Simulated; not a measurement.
# WS2 (layers cut from the bulk crystal): band gap by G0W0 on PBE

How far does one-shot GW move the PBE gap of WS2 (layers cut from the bulk crystal)?

Program: an electronic-structure code. Level of theory: PBE, then G0W0 on it, plane waves, PAW. Results are calculated unless marked as measured.

This is a report of a sequence of runs, with most program output left out.

## 1. The starting structure

The cell holds 6 atoms: 4 S and 2 W. Cell: a = 3.157 Å, b = 3.157 Å, c = 41.700 Å, α = 90.0°, β = 90.0°, γ = 120.0°. It derives from WS2. Regions: layer 1, 3 atoms (2 S and 1 W); layer 2, 3 atoms (2 S and 1 W). Vacuum lies along c.

Structure file:

```cif
data_structure
_symmetry_space_group_name_H-M 'P 1'
_symmetry_Int_Tables_number 1
_cell_length_a 3.1571
_cell_length_b 3.1571
_cell_length_c 41.7000
_cell_angle_alpha 90.000
_cell_angle_beta 90.000
_cell_angle_gamma 120.000
_cell_volume 359.95
loop_
_atom_site_label
_atom_site_type_symbol
_atom_site_fract_x
_atom_site_fract_y
_atom_site_fract_z
_atom_site_occupancy
S1 S 0.66667 0.33333 0.38926 1
W2 W 0.33333 0.66667 0.42706 1
S3 S 0.66667 0.33333 0.46482 1
S4 S 0.33333 0.66667 0.53518 1
W5 W 0.66667 0.33333 0.57294 1
S6 S 0.33333 0.66667 0.61074 1
```

The structure was relaxed with PBE-D3(BJ). The runs that relaxed it are not among those shown. Spin-orbit coupling is left out unless a step names it. The Coulomb interaction is cut off across the vacuum.

## 2. The PBE band structure

Levels along a band path and on the mesh show where this functional puts the band edges.

This step: DFT, PBE, plane waves, PAW; PAW set soft_1.

Input file input.yaml:

```yaml
crystal:
  lattice:
    - [3.1571023011, 0.0, 0.0]
    - [-1.5785511505, 2.7341307951, 0.0]
    - [0.0, 0.0, 41.7]
  atoms:
    - { symbol: S, position: [0.6666666667, 0.3333333333, 0.3892577191] }
    - { symbol: W, position: [0.3333333333, 0.6666666667, 0.4270625379] }
    - { symbol: S, position: [0.6666666667, 0.3333333333, 0.4648236041] }
    - { symbol: S, position: [0.3333333333, 0.6666666667, 0.5351763959] }
    - { symbol: W, position: [0.6666666667, 0.3333333333, 0.5729374621] }
    - { symbol: S, position: [0.3333333333, 0.6666666667, 0.6107422809] }
  periodic: [true, true, false]
kpoints:
  mp_grid: { grid: [9, 9, 1] }
  band_path:
    path:
      - [0, 0, 0]
      - [0.5, 0, 0]
      - [0.3333333333333, 0.3333333333333, 0]
      - [0, 0, 0]
    npoints: 10
hamiltonian:
  xc: pbe
  pseudopotentials: { kind: paw, paw: { folder: soft_1 } }
scf:
  occupations: { method: fermi_dirac, width: 0.02 }
  n_extra_bands: 6
output:
  eigenvalues: true
  write_density: true
  write_potential: true
  elf: true
  volumetric_format: npy
```

Command:

```bash
$ dft run input.yaml --threads 2 --pin off --max-ram 73728MiB --backend cuda --events-out ev --progress --plain --runs-dir out --devices 1 --max-vram 13GiB
```

Wall time 6.2 s (1 × NVIDIA H100 80GB HBM3 (shared by 6 runs) with 2 threads of AMD EPYC 7R13 (Zen 3), shared host); peak memory 1 GiB.

This step gave:

| Property | Result |
| --- | --- |
| filled bands | 26 |
| gap | 1.354 eV |
| valence top at | Γ |
| conduction bottom at | k = (0.167, 0.167, 0.000) |
| least direct gap | 1.879 eV |
| cell height | 41.70 Å |
| thickness between outer atoms | 9.236 Å |
| ionisation potential (top face) | 5.266 eV |
| electron affinity (top face) | 3.912 eV |

Over mesh and path the gap is 1.354 eV, from k = Γ to k = (0.167, 0.167, 0.000). The least direct gap found is 1.879 eV, at k = (0.333, 0.333, 0.000). On the 9×9×1 mesh alone the same run gives 1.451 eV, so that mesh misses an edge of PBE: 1.451 − 1.354 = +0.097 eV. The program's warnings for this run: xc potential rough in thin density.

The electronic bands at the labelled points (eV, zero at the top of the highest nominally filled band):

```
  point  band 23  band 24  band 25  band 26  band 27  band 28  band 29  band 30
      Γ    -1.98    -1.98    -0.75     0.00     2.50     2.50     2.52     2.52
halfway    -2.30    -1.92    -1.37    -1.29     1.70     2.09     2.15     2.22
      M    -1.71    -1.59    -1.44    -1.34     2.53     2.55     2.88     3.04
halfway    -2.75    -2.51    -0.94    -0.79     2.18     2.23     3.00     3.21
      K    -2.82    -2.82    -0.49    -0.37     1.51     1.51     2.50     3.18
halfway    -1.86    -1.75    -1.32    -1.30     1.35     1.81     2.33     2.51
      Γ    -1.98    -1.98    -0.75     0.00     2.50     2.50     2.52     2.52
```

Electrostatic potential energy in the ca plane at fractional y = 0.333, with atoms of S and W within 0.2 Å of it. With pseudopotentials it is smooth inside the atoms' cores, unlike the true potential.

Values in eV, 5 rows by 16 columns, each cell a mean:
```
  0   0   0   0   0   0 -10 -32 -10 -11 -33  -8  -1  -5 -30 -34
  0   0   0   0   0   0 -21 -44 -12 -16 -44 -16  -1  -5 -42 -45
  0   0   0   0   0   0 -11 -33 -10 -12 -33  -8  -1  -5 -31 -34
  0   0   0   0   0   0  -2  -6 -16 -15  -6  -2  -3 -11  -9 -10
  0   0   0   0   0   0  -2  -6 -16 -15  -5  -2  -3 -10  -9  -9
```
Columns run along c (16.0 Å, from fractional 0.22 to 0.60 of the cell; values clipped at the 3rd and 97th percentile), rows up along a (3.2 Å). Atoms in or near the plane, at fractional coordinates: S at (0.39, 0.67), S at (0.46, 0.67), W at (0.57, 0.67).

ELF in the ca plane at fractional y = 0.333, with atoms of S and W within 0.2 Å of it. It is the smooth field of the valence electrons, not physical close to the nuclei.

Values, 5 rows by 16 columns, each cell a mean:
```
0.00 0.00 0.00 0.00 0.02 0.39 0.84 0.71 0.42 0.48 0.72 0.67 0.12 0.40 0.42 0.45
0.00 0.00 0.00 0.00 0.06 0.58 0.90 0.21 0.46 0.51 0.22 0.84 0.06 0.18 0.50 0.49
0.00 0.00 0.00 0.00 0.03 0.39 0.84 0.69 0.42 0.48 0.70 0.67 0.13 0.40 0.43 0.46
0.00 0.00 0.00 0.00 0.00 0.05 0.28 0.43 0.26 0.27 0.43 0.18 0.42 0.72 0.39 0.35
0.00 0.00 0.00 0.00 0.00 0.04 0.26 0.42 0.25 0.25 0.42 0.16 0.43 0.73 0.39 0.35
```
Columns run along c (16.0 Å, from fractional 0.22 to 0.60 of the cell), rows up along a (3.2 Å). Atoms in or near the plane, at fractional coordinates: S at (0.39, 0.67), S at (0.46, 0.67), W at (0.57, 0.67).

## 3. The quasiparticle correction

G0W0 replaces the xc potential by a self-energy built once from the orbitals of the start. Levels are corrected in the window of bands that the input names, at points of the mesh.

This step: G0W0 on PBE, plane waves, PAW; PAW set soft_1.

input.yaml, the sections that differ from step 2:

```yaml
kpoints:
  mp_grid: { grid: [9, 9, 1] }
scf:
  occupations: { method: fixed }
  convergence: { dr2_threshold: 1.0e-10 }
gw:
  n_empty_bands: 478
  ecut_chi: 70.0
  qp_bands: [v2, c2]
  qp_kpoints: band_edges
  screening: { model: contour_deformation }
# crystal, hamiltonian: as in step 2
# output: removed
```

Run time: 58 s. Hardware: 1 × NVIDIA H100 80GB HBM3 (shared by 6 runs) with 2 threads; peak memory 2.4 GiB; 92 s of CPU time.

Numbers from this step:

```yaml
bands_summed: 504
plane_waves_in_the_screening_matrix: 477
q_points_in_the_mesh: 81
g0w0_gap_over_the_corrected_points: 2.042 eV
k_of_the_valence_top: 0, 0, 0
k_of_the_conduction_bottom: 0.1111, 0.2222, 0
starting_gap_on_the_mesh: 1.451 eV
z_at_the_valence_top: 0.7503
z_at_the_conduction_bottom: 0.7557
least_direct_g0w0_gap_over_the_corrected_points: 2.544 eV
```

Over 9 of 12 irreducible mesh points the G0W0 gap is 2.042 eV, from k = Γ to k = (0.111, 0.222, 0.000). The PBE gap of this run on the mesh is 1.451 eV. The two states that bound the G0W0 gap lie that far apart at the start, so the correction of the gap is 2.042 − 1.451 = +0.591 eV.

Labels follow the order of the start: v1 is the top filled band, c1 the lowest empty one; levels that stay degenerate share a row, the window can cut a multiplet, doubted levels are not marked in this list, bands outside the window were not corrected, and the list may be a part of the corrected levels. The levels before and after the correction (eV, zero at the valence-band top of each column):

```
           conduction bottom  valence top
Kohn-Sham               1.45         0.00
     G0W0               2.04         0.00
```

```
                        level  occupation  energy (eV)
Kohn-Sham                Γ v2           2       -0.748
Kohn-Sham                Γ v1           2        0.000
Kohn-Sham             Γ c1-c2           0        2.498
Kohn-Sham  (0.111 0.222 0) v2           2       -1.379
Kohn-Sham  (0.111 0.222 0) v1           2       -1.335
Kohn-Sham  (0.111 0.222 0) c1           0        1.451
Kohn-Sham  (0.111 0.222 0) c2           0        1.880
     G0W0                Γ v2           2       -0.846
     G0W0                Γ v1           2        0.000
     G0W0             Γ c1-c2           0        3.239
     G0W0  (0.111 0.222 0) v2           2       -1.439
     G0W0  (0.111 0.222 0) v1           2       -1.391
     G0W0  (0.111 0.222 0) c1           0        2.042
     G0W0  (0.111 0.222 0) c2           0        2.532
```

The parts of the quasiparticle energy for the two states that bound the G0W0 gap, in eV on the run's own scale (QP = start + Σx + Σc − Vxc, with Σc at the quasiparticle energy):

```
             edge                      k  band   start       Σx      Σc      Vxc      Z      QP
      valence top                      Γ    26  −5.266  −19.106   0.773  −18.260  0.750  −5.339
conduction bottom  (0.111, 0.222, 0.000)    27  −3.815  −13.289  −3.516  −17.324  0.756  −3.297
```

## 4. Spin-orbit coupling

This run has two-component orbitals with spin-orbit coupling.

This step: DFT, PBE with spin-orbit coupling, plane waves, PAW; PAW set soft_1.

input.yaml: that of step 3 with these lines changed.

```diff
@@ -15,13 +15,19 @@
   mp_grid: { grid: [9, 9, 1] }
+  band_path:
+    path:
+      - [0.0, 0.0, 0.0]
+      - [0.5, 0.0, 0.0]
+      - [0.3333333333, 0.3333333333, 0.0]
+      - [0.1666666667, 0.1666666667, 0.0]
+    npoints: 1
 hamiltonian:
   xc: pbe
-  pseudopotentials: { kind: paw, paw: { folder: soft_1 } }
+  pseudopotentials: { kind: paw_fr, paw: { folder: soft_1 } }
 scf:
   occupations: { method: fixed }
-  convergence: { dr2_threshold: 1.0e-10 }
-gw:
-  n_empty_bands: 478
-  ecut_chi: 70.0
-  qp_bands: [v2, c2]
-  qp_kpoints: band_edges
-  screening: { model: contour_deformation }
+  n_extra_bands: 12
+magnetization:
+  noncollinear: true
+  spin_orbit: true
+output:
+  eigenvalues: true
```

Run time: 4.5 s. Hardware: 1 × NVIDIA H100 80GB HBM3 (shared by 6 runs) with 2 threads; peak memory 1 GiB; 4.5 s of CPU time.

Numbers from this step:

```
gap                             : 1.291 eV
valence top at                  : Γ
conduction bottom at            : k = (0.167, 0.167, 0.000)
least direct gap                : 1.669 eV
cell height                     : 41.70 Å
thickness between outer atoms   : 9.236 Å
ionisation potential (top face) : 5.245 eV
electron affinity (top face)    : 3.955 eV
```

Over mesh and listed points the gap is 1.291 eV, from k = Γ to k = (0.167, 0.167, 0.000). The least direct gap found is 1.669 eV, at k = (0.333, 0.333, 0.000). On the 9×9×1 mesh alone the same run gives 1.386 eV, so that mesh misses an edge of PBE+SOC: 1.386 − 1.291 = +0.095 eV. PBE+SOC against PBE: 1.291 − 1.354 = −0.063 eV, with the same mesh, set of files (read in its fully relativistic form for the spin-orbit run) and cutoff, and both edges at the same k points. The spin-orbit run sees mesh and listed points alone, so its gap is an upper bound: the coupling can move an edge off these points, and the change over the zone, its sign included where it is small, is not known.

## 5. The runs together

Each gap is the least one over the points named; times are wall times on shared hosts, not benchmarks. A G0W0 time includes the run's own self-consistent start. Runs with listed points see these and the mesh alone, so an edge that moves elsewhere is missed. Rows marked * are further runs, not shown as steps, whose inputs differ from the G0W0 step on the same start in the columns given; solver thresholds can differ too.

```
    level   mesh       files, cutoff  bands summed, screening                           points  gap (eV)  valence top      conduction bottom  least direct gap (eV)   time
      PBE  9×9×1  soft_1 PAW, 420 eV                        -                    mesh and path     1.354            Γ  (0.167, 0.167, 0.000)                  1.879  6.2 s
  PBE+SOC  9×9×1  soft_1 PAW, 420 eV                        -           mesh and listed points     1.291            Γ  (0.167, 0.167, 0.000)                  1.669  4.5 s
G0W0@PBE*  9×9×1  soft_1 PAW, 420 eV               217, 38 eV  9 of 12 irreducible mesh points     2.000            Γ  (0.111, 0.222, 0.000)                  2.568   23 s
 G0W0@PBE  9×9×1  soft_1 PAW, 420 eV               504, 70 eV  9 of 12 irreducible mesh points     2.042            Γ  (0.111, 0.222, 0.000)                  2.544   58 s
```

## 6. What came out

| Property | Result |
| --- | --- |
| PBE gap over mesh and path | 1.354 eV, from k = Γ to k = (0.167, 0.167, 0.000) |
| G0W0@PBE gap over 9 of 12 irreducible mesh points | 2.042 eV, from k = Γ to k = (0.111, 0.222, 0.000) |
| PBE+SOC gap over mesh and listed points | 1.291 eV |
| GW settings | 9×9×1 mesh, 478 empty bands, screening to 70 eV, PAW set soft_1 files |
| known limits | finite bands, screening cutoff and k mesh; no spin-orbit coupling in G0W0; screening cutoff under 40 eV in some runs |

**Reading.** Over 9 of 12 irreducible mesh points the G0W0 gap is 2.042 eV, from k = Γ to k = (0.111, 0.222, 0.000). The PBE gap of this run on the mesh is 1.451 eV. The two states that bound the G0W0 gap lie that far apart at the start, so the correction of the gap is 2.042 − 1.451 = +0.591 eV. The valence state moves by −5.339 − (−5.266) = −0.073 eV and the conduction state by −3.297 − (−3.815) = +0.518 eV, on the run's own scale; with 217 bands the edge states move by +0.264 and +0.814 eV, so the split between the edges depends on the bands and cutoff. Over mesh and path, PBE puts the conduction bottom at k = (0.167, 0.167, 0.000), where no G0W0 correction was computed. The G0W0 gap over the whole zone is therefore not known from this run; at its settings it can only be equal to or under the 2.042 eV found, and no correction is carried over from another point. For the start itself the gap is 1.354 eV over mesh and path and 1.451 eV on the mesh of the G0W0 run. From 217 bands and 38 eV to 504 bands and 70 eV the gap moves by 2.042 − 2.000 = +0.042 eV; bands and screening cutoff rise together, so their parts are not told apart. Two runs can't test a law of convergence, so the limit is not known. PBE+SOC against PBE: 1.291 − 1.354 = −0.063 eV, with the same mesh, set of files (read in its fully relativistic form for the spin-orbit run) and cutoff, and both edges at the same k points. The spin-orbit run sees mesh and listed points alone, so its gap is an upper bound: the coupling can move an edge off these points, and the change over the zone, its sign included where it is small, is not known. What spin-orbit coupling does to the G0W0 levels was not computed, so no sum with the G0W0 gap is formed. The G0W0 runs are scalar-relativistic. No pair of G0W0 runs that differ in the mesh alone is shown (9×9×1 is a supercell whose nearest images lie 28 Å apart), so the error from the mesh is not known here. G0W0 is shown with one set of atomic data (soft_1 PAW), so the error from the files is not known here. A screening cutoff under 40 eV is crude: G0W0@PBE with 217 bands at 38 eV.

[Paths, hosts, dates, memory and timing lines, banners, echoed tables and standing remarks are left out of the program output.]

[Logs are printed without paths, hosts, clocks, repeated set-up lines and the standing remarks that a program may print on its own settings, such as how far it seeks lower states.]

[Runs of the session that timed out or met a known fault of the program may be left out.]

[Cells called generated may have been cut or substituted from an entry of the Crystallography Open Database or the Materials Project.]

[Hosts, paths, dates, database ids (printed as entryN), source tags and the programs' standing remarks are cut or masked in the printed files.]
